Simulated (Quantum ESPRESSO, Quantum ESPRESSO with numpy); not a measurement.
# NaHO: deformation potentials from strained cells, part 3 of 3

Wanted: volume and shear deformation potentials of NaHO, with elastic constants from the same runs. The cell was relaxed beforehand at this level; its volume lies 5.7 % under that of the starting entry.

Quantum ESPRESSO 7.5; DFT PBEsol, scalar-relativistic, plane waves, GBRV ultrasoft pseudopotentials.

So far. Step 2 (Ground state): At this level the gap is 3.36 eV on the k-mesh of the self-consistent run, which can miss the band edges. Step 3 (Curvature at the band edges): The refined gap is 3.357 eV, within a few meV of the value on the ground-state mesh.

**15. Strained cell: along z, -1 %**

Input file bands.in:

```
&CONTROL
  verbosity = 'high'
  calculation   = 'bands'
  prefix        = 'x'
  outdir        = './tmp'
  pseudo_dir    = './pseudo'
/
&SYSTEM
  nbnd = 15
  ibrav       = 0
  nat         = 3
  ntyp        = 3
  ecutwfc     = 45.0
  ecutrho     = 270.0
  occupations = 'fixed'
/
&ELECTRONS
  diago_full_acc = .true.
  diago_thr_init = 1.0d-9
  conv_thr         = 1.0d-10
  mixing_beta      = 0.7
  electron_maxstep = 100
/
ATOMIC_SPECIES
 Na     22.9898  Na.upf
 H       1.0080  H.upf
 O      15.9990  O.upf
CELL_PARAMETERS angstrom
     1.878585722    1.084601972    2.439604605
    -1.878585722    1.084601972    2.439604605
     0.000000000   -2.169203944    2.439604605
ATOMIC_POSITIONS crystal
 Na     0.016128075   0.016128075   0.016128075
 H      0.615701817   0.615701817   0.615701817
 O      0.481375108   0.481375108   0.481375108
K_POINTS crystal
 2
   0.000000000  0.000000000  0.000000000 1
   0.000000000  0.000000000  0.000000000 1
```

Started as:

```bash
$ OMP_NUM_THREADS=1 mpirun -n 4 pw.x -nk 4 -in bands.in > bands.out
```

The program printed:

```text
[banner, memory and clock lines left out]
Program PWSCF v.7.5

     Atomic positions and unit cell read from directory:
     ./tmp/x.save/

     Message from routine setup:
     using ibrav=0 with symmetry is DISCOURAGED, use correct ibrav instead

     Message from routine divide_et_impera:
     suboptimal parallelization: some nodes have no k-points

     G-vector sticks info

     bravais-lattice index     =            0
     lattice parameter (alat)  =       6.1691  a.u.
     unit-cell volume          =     201.2652 (a.u.)^3
     number of atoms/cell      =            3
[...]
Band Structure Calculation
     Davidson diagonalization with overlap

     Computing kpt #:     1  of     1 on this pool

     ethr =  1.00E-09,  avg # of iterations = 21.0

     End of band structure calculation

          k = 0.0000 0.0000 0.0000 (  1035 PWs)   bands (ev):

   -46.8193 -18.8882 -18.8882 -18.8718 -15.1257  -1.2361   1.9860   1.9860
     5.3702  15.1231  15.1231  15.6735  19.7402  20.7907  20.7907

          k = 0.0000 0.0000 0.0000 (  1035 PWs)   bands (ev):

   -46.8193 -18.8882 -18.8882 -18.8718 -15.1257  -1.2361   1.9860   1.9860
     5.3702  15.1231  15.1231  15.6735  19.7402  20.7907  20.7907

     XML data file, pseudopotentials, collected wavefunctions
```

The job ended after 0.99 s (4 MPI ranks of Arm Neoverse V2, shared host; peak memory 0.12 GiB).

From the highest filled level of the list; bands 1 to 8 are filled. Levels at the listed points:

```
k1  k2  k3  band 6 (eV)  band 7 (eV)  band 8 (eV)  band 9 (eV)  band 10 (eV)  band 11 (eV)
 0   0   0       -3.222            0            0        3.384         13.14         13.14
 0   0   0       -3.222            0            0        3.384         13.14         13.14
```

**16. Deformation potentials**

Levels of different cells share no zero. Differences between bands need none; single edges are taken against the potential at the nuclei and a deep semicore band.

This step: DFT PBEsol, scalar-relativistic, plane waves, GBRV ultrasoft pseudopotentials (Quantum ESPRESSO with numpy post-processing).

Numbers from this step:

- modulus for uniform scaling (Voigt): 33.5 GPa
- conduction volume potential: -1.844 eV, from the deepest semicore band
- valence volume potential: 1.625 eV, from the deepest semicore band
- longitudinal constants: 37.4, 37.4, 50.3 GPa, along x, y and z of the run's Cartesian frame, ions relaxed
- effective acoustic potentials: 1.82, 1.74 eV, electrons and holes, as the scattering model takes them: the volume part, with a shear part where a uniaxial potential or b and d were obtained; below cubic symmetry the r.m.s. over the strain directions that were run, each counted once
- bulk modulus: 32.2 GPa
- volume deformation potential of the gap: -3.469 eV, dE_gap/dlnV
- pressure coefficient of the gap: 102.9 meV/GPa

Central differences at +-0.01; hydro per unit volume strain; mean over a degenerate set; potential at the nuclei: smooth potential under a Gaussian of 0.2 Å, mean over atoms; neither reference gives absolute potentials. Deformation, by row:

```
strain        band  point  kx (Å⁻¹)  ky (Å⁻¹)  kz (Å⁻¹)  dE/d(strain), from the electrostatic potential at the nuclei (eV)  the same from the deepest semicore band (eV)  lowest branch less the mean (eV)  highest branch less the mean (eV)
 hydro  conduction      Γ         0         0         0                                                             -3.462                                        -1.844                                 -                                  -
 hydro     valence      Γ         0         0         0                                                              0.007                                         1.625                                 0                                  0
    xx  conduction      Γ         0         0         0                                                             -3.832                                        -1.629                                 -                                  -
    xx     valence      Γ         0         0         0                                                              0.035                                         2.238                            -0.737                              0.737
    zz  conduction      Γ         0         0         0                                                             -2.542                                        -1.999                                 -                                  -
    zz     valence      Γ         0         0         0                                                              0.181                                         0.724                                 0                                  0
```

One per cent more volume, by uniform scaling, moves the gap of 3.36 eV by -35 meV.

**17. Results**

| Property | Result |
| --- | --- |
| modulus for uniform scaling (Voigt) | 33.5 GPa |
| conduction volume potential | -1.844 eV, from the deepest semicore band |
| valence volume potential | 1.625 eV, from the deepest semicore band |
| longitudinal constants | 37.4, 37.4, 50.3 GPa, along x, y and z of the run's Cartesian frame, ions relaxed |
| effective acoustic potentials | 1.82, 1.74 eV, electrons and holes, as the scattering model takes them: the volume part, with a shear part where a uniaxial potential or b and d were obtained; below cubic symmetry the r.m.s. over the strain directions that were run, each counted once |
| bulk modulus | 32.2 GPa |
| volume deformation potential of the gap | -3.469 eV, dE_gap/dlnV |
| pressure coefficient of the gap | 102.9 meV/GPa |

**Reading.** The gap changes by -3.47 eV per unit of uniform volume strain, and by 103 meV per GPa of hydrostatic pressure. Uniform shrinking of the cell opens the gap. Differences between bands need no reference. Shifts of a single edge depend on the reference, and neither one used here is absolute. An elastic constant combination is negative: this structure is mechanically unstable. Below cubic symmetry pressure strains the axes unequally, so the pressure coefficient is built from the potentials along the axes and differs from −a/B.

[Launcher and loader lines and one remark on files are left out of these logs.]

[Logs are printed without paths, hosts, clocks, repeated set-up lines and the standing remarks that a program may print on its own settings, such as how far it seeks lower states.]

[Hosts, paths, dates, database ids (printed as entryN), source tags and the programs' standing remarks are cut or masked in the printed files.]
